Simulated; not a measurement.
# ZnS (F-43m): the host for defect calculations, part 2 of 2

Before any defect goes in: ZnS (F-43m) at rest, and how it screens a charge.

Plane-wave PAW DFT, PBEsol; relaxation of the host's cell and atoms; PAW set soft_1 (the session's first sound run).

So far, mean electronic dielectric tensor: step 3 (dielectric tensors of the host) 6.08.

### Step 5. Defect free supercell at the zone centre

Level of this step: plane-wave PAW DFT, PBEsol; single point of the defect-free host, a test of the k-point sampling; PAW set soft_1.

The supercell is run at the zone centre, to see how far that sampling misses the dense mesh.

System of this step: ZnS (F-43m). The cell holds 72 atoms: 36 Zn and 36 S. Its edges and angles: a = 11.363 Å, b = 11.363 Å, c = 15.150 Å, α = 60.0°, β = 60.0°, γ = 60.0°.

Contents of pristine.sampling_gamma/input.yaml:

```yaml
crystal:
  lattice:
    - [0.0, 8.0345332199, 8.0345332199]
    - [8.0345332199, 0.0, 8.0345332199]
    - [10.7127109599, 10.7127109599, 0.0]
  atoms:
    - { symbol: Zn, position: [0.0, 0.0, 0.0] }
    - { symbol: S, position: [0.25, 0.25, 0.1875] }
    - { symbol: Zn, position: [0.0, 0.0, 0.25] }
    - { symbol: S, position: [0.25, 0.25, 0.4375] }
    - { symbol: Zn, position: [0.0, 0.0, 0.5] }
    - { symbol: S, position: [0.25, 0.25, 0.6875] }
    - { symbol: Zn, position: [0.0, 0.0, 0.75] }
    - { symbol: S, position: [0.25, 0.25, 0.9375] }
    - { symbol: Zn, position: [0.0, 0.3333333333, 0.0] }
    - { symbol: S, position: [0.25, 0.5833333333, 0.1875] }
    - { symbol: Zn, position: [0.0, 0.3333333333, 0.25] }
    - { symbol: S, position: [0.25, 0.5833333333, 0.4375] }
    - { symbol: Zn, position: [0.0, 0.3333333333, 0.5] }
    - { symbol: S, position: [0.25, 0.5833333333, 0.6875] }
    - { symbol: Zn, position: [0.0, 0.3333333333, 0.75] }
    - { symbol: S, position: [0.25, 0.5833333333, 0.9375] }
    - { symbol: Zn, position: [0.0, 0.6666666667, 0.0] }
    - { symbol: S, position: [0.25, 0.9166666667, 0.1875] }
    - { symbol: Zn, position: [0.0, 0.6666666667, 0.25] }
    - { symbol: S, position: [0.25, 0.9166666667, 0.4375] }
    - { symbol: Zn, position: [0.0, 0.6666666667, 0.5] }
    - { symbol: S, position: [0.25, 0.9166666667, 0.6875] }
    - { symbol: Zn, position: [0.0, 0.6666666667, 0.75] }
    - { symbol: S, position: [0.25, 0.9166666667, 0.9375] }
    - { symbol: Zn, position: [0.3333333333, 0.0, 0.0] }
    - { symbol: S, position: [0.5833333333, 0.25, 0.1875] }
    - { symbol: Zn, position: [0.3333333333, 0.0, 0.25] }
    - { symbol: S, position: [0.5833333333, 0.25, 0.4375] }
    - { symbol: Zn, position: [0.3333333333, 0.0, 0.5] }
    - { symbol: S, position: [0.5833333333, 0.25, 0.6875] }
    - { symbol: Zn, position: [0.3333333333, 0.0, 0.75] }
    - { symbol: S, position: [0.5833333333, 0.25, 0.9375] }
    - { symbol: Zn, position: [0.3333333333, 0.3333333333, 0.0] }
    - { symbol: S, position: [0.5833333333, 0.5833333333, 0.1875] }
    - { symbol: Zn, position: [0.3333333333, 0.3333333333, 0.25] }
    - { symbol: S, position: [0.5833333333, 0.5833333333, 0.4375] }
    - { symbol: Zn, position: [0.3333333333, 0.3333333333, 0.5] }
    - { symbol: S, position: [0.5833333333, 0.5833333333, 0.6875] }
    - { symbol: Zn, position: [0.3333333333, 0.3333333333, 0.75] }
    - { symbol: S, position: [0.5833333333, 0.5833333333, 0.9375] }
    - { symbol: Zn, position: [0.3333333333, 0.6666666667, 0.0] }
    - { symbol: S, position: [0.5833333333, 0.9166666667, 0.1875] }
    - { symbol: Zn, position: [0.3333333333, 0.6666666667, 0.25] }
    - { symbol: S, position: [0.5833333333, 0.9166666667, 0.4375] }
    - { symbol: Zn, position: [0.3333333333, 0.6666666667, 0.5] }
    - { symbol: S, position: [0.5833333333, 0.9166666667, 0.6875] }
    - { symbol: Zn, position: [0.3333333333, 0.6666666667, 0.75] }
    - { symbol: S, position: [0.5833333333, 0.9166666667, 0.9375] }
    - { symbol: Zn, position: [0.6666666667, 0.0, 0.0] }
    - { symbol: S, position: [0.9166666667, 0.25, 0.1875] }
    - { symbol: Zn, position: [0.6666666667, 0.0, 0.25] }
    - { symbol: S, position: [0.9166666667, 0.25, 0.4375] }
    - { symbol: Zn, position: [0.6666666667, 0.0, 0.5] }
    - { symbol: S, position: [0.9166666667, 0.25, 0.6875] }
    - { symbol: Zn, position: [0.6666666667, 0.0, 0.75] }
    - { symbol: S, position: [0.9166666667, 0.25, 0.9375] }
    - { symbol: Zn, position: [0.6666666667, 0.3333333333, 0.0] }
    - { symbol: S, position: [0.9166666667, 0.5833333333, 0.1875] }
    - { symbol: Zn, position: [0.6666666667, 0.3333333333, 0.25] }
    - { symbol: S, position: [0.9166666667, 0.5833333333, 0.4375] }
    - { symbol: Zn, position: [0.6666666667, 0.3333333333, 0.5] }
    - { symbol: S, position: [0.9166666667, 0.5833333333, 0.6875] }
    - { symbol: Zn, position: [0.6666666667, 0.3333333333, 0.75] }
    - { symbol: S, position: [0.9166666667, 0.5833333333, 0.9375] }
    - { symbol: Zn, position: [0.6666666667, 0.6666666667, 0.0] }
    - { symbol: S, position: [0.9166666667, 0.9166666667, 0.1875] }
    - { symbol: Zn, position: [0.6666666667, 0.6666666667, 0.25] }
    - { symbol: S, position: [0.9166666667, 0.9166666667, 0.4375] }
    - { symbol: Zn, position: [0.6666666667, 0.6666666667, 0.5] }
    - { symbol: S, position: [0.9166666667, 0.9166666667, 0.6875] }
    - { symbol: Zn, position: [0.6666666667, 0.6666666667, 0.75] }
    - { symbol: S, position: [0.9166666667, 0.9166666667, 0.9375] }
basis:
  ecutwfc: 420
  xc_grid: 2
hamiltonian:
  xc: pbesol
  pseudopotentials: { kind: paw, paw: { folder: soft_1 }, xc_functional: pbe }
kpoints:
  mp_grid: { grid: [1, 1, 1] }
scf:
  occupations: { method: fermi_dirac, width: 0.01 }
  max_iter: 100
  lower_state_search: "off"
checkpoint:
  write: "../pristine.sampling_gamma.run"
  compress: false
  write_wavefunctions: false
  write_every: 100000
```

Run with:

```sh
$ dft run input.yaml --threads 32 --pin off --max-ram 84787MiB --backend cuda --events-out ev --progress --plain --runs-dir out --max-vram 78GiB
```

Numbers of over 12 decimals in the logs are rounded to 6 here.

Log:

```text
[...]
GPU FFT provider: cuFFT
GPU libraries: cuBLAS 13.8.1, cuFFT 12.4.0, cuSOLVER 12.3.2
[...]
Crystal: 72 atoms, lattice volume = 1383.091 Å³
Basis set: ecut = 420 eV, 26995 PW (Γ), exchange–correlation on 160×160×216 points (8 copies of the dense FFT grid, shifted against one another)
Bands: 396, of which v1, the nominal top of the filled ones, is band 324 counted from 1 (323 counted from 0)
Symmetry: 72 space group operations
[...]
k-points: 1
[...]
GPU buffer pool allocated for 691200 grid points (all kernels)
[...]
SCF iter   1: F=—  HF=-150026.602150 eV  |Δ(HF+E_count)|=         —  Δρ=3.94e-2  dr2=1.31e1  Hψ=1895
[...]
SCF iter   5: F=—  HF=-150023.094242 eV  |Δ(HF+E_count)|=   3.61e-2  Δρ=4.46e-4  dr2=3.53e-3  Hψ=628
automatic band count: iteration 5 solves 375 bands in place of 396: the levels show a gap, and the empty bands left out lie too high to hold charge; the band table lists the bands solved (type scf.n_extra_bands for more)
SCF iter   6: F=—  HF=-150023.099454 eV  |Δ(HF+E_count)|=   5.21e-3  Δρ=2.23e-4  dr2=7.22e-4  Hψ=664
[...]
SCF iter   9: F=-150023.100258 eV  HF=-150023.100258 eV  |Δ(HF+E_count)|=   1.16e-7  Δρ=1.34e-6  dr2=3.98e-8  Hψ=1468
SCF 1 converged in 9 iterations: F = -150023.100258 eV  dr2 = 3.98e-8
[...]
SCF converged after 9 iterations
Free energy (F): -150023.100258 eV
[...]
Internal energy: -150023.100258 eV  (E = F + TS)
E sigma→0 (E₀):  -150023.100258 eV
Fermi energy:    7.107475 eV
[...]
```

Wall time 1.2 s (1 × NVIDIA GB200 with 32 threads of Arm Neoverse V2, shared host); peak memory 1.2 GiB; 3.4 s of CPU time.

### Step 6. Defect free supercell at the quarter point

The supercell is run at one point off the zone centre, to see how far that sampling misses the dense mesh.

pristine.sampling_quarter/input.yaml, as its differences from pristine.sampling_gamma/input.yaml of step 5:

```diff
@@ -85,3 +85,3 @@
 kpoints:
-  mp_grid: { grid: [1, 1, 1] }
+  mp_grid: { grid: [1, 1, 1], shift: [0.25, 0.25, 0.25] }
 scf:
@@ -91,3 +91,3 @@
 checkpoint:
-  write: "../pristine.sampling_gamma.run"
+  write: "../pristine.sampling_quarter.run"
   compress: false
```

Log:

```text
[...]
GPU FFT provider: cuFFT
GPU libraries: cuBLAS 13.8.1, cuFFT 12.4.0, cuSOLVER 12.3.2
[...]
Crystal: 72 atoms, lattice volume = 1383.091 Å³
Basis set: ecut = 420 eV, 26995 PW (Γ), exchange–correlation on 160×160×216 points (8 copies of the dense FFT grid, shifted against one another)
Bands: 396, of which v1, the nominal top of the filled ones, is band 324 counted from 1 (323 counted from 0)
Symmetry: 72 space group operations
[...]
k-points: 1
[...]
GPU buffer pool allocated for 691200 grid points (all kernels)
[...]
SCF iter   1: F=—  HF=-150029.586172 eV  |Δ(HF+E_count)|=         —  Δρ=3.86e-2  dr2=1.21e1  Hψ=1904
[...]
SCF iter   9: F=-150026.413805 eV  HF=-150026.413805 eV  |Δ(HF+E_count)|=   1.07e-7  Δρ=1.29e-6  dr2=3.67e-8  Hψ=1318
SCF 1 converged in 9 iterations: F = -150026.413805 eV  dr2 = 3.67e-8
[...]
SCF converged after 9 iterations
Free energy (F): -150026.413805 eV
[...]
Internal energy: -150026.413805 eV  (E = F + TS)
E sigma→0 (E₀):  -150026.413805 eV
Fermi energy:    7.267240 eV
[...]
```

Wall time 1.4 s (1 × NVIDIA GB200 with 32 threads); peak memory 1.4 GiB; 3.5 s of CPU time.

### Step 7. Summary of results

```yaml
primitive_cell_vectors_lengths: 3.788, 3.788, 3.788 Å
electronic_dielectric_constant: 6.08
static_dielectric_constant: 8.98
gap_on_the_k_mesh_of_the_response_run_pbesol: 2.08 eV
energy_an_atom_at_the_zone_centre_alone_less_that_on_the_dense_mesh: 0.066 eV
energy_an_atom_at_one_point_at_less_that_on_the_dense_mesh: 0.020 eV
```

What this shows: Step 2: The cell shrank by 1.7 % in volume. The k-mesh can miss the band edges, so this gap is an upper bound at this level. All at zero temperature.

[Logs are printed without paths, hosts, clocks, repeated set-up lines and the standing remarks that a program may print on its own settings, such as how far it seeks lower states.]

[Hosts, paths, dates, database ids (printed as entryN), source tags and the programs' standing remarks are cut or masked in the printed files.]

[Runs of the host that timed out are not shown.]

[For some hosts the program warned that the k-mesh of the response run may be too coarse for force constants and the static dielectric constant; such warnings are not always shown.]

[The program warned that the k-mesh of a response run behind this text may be too coarse: force constants, and the static dielectric constant and all else formed from them, are not shown converged.]
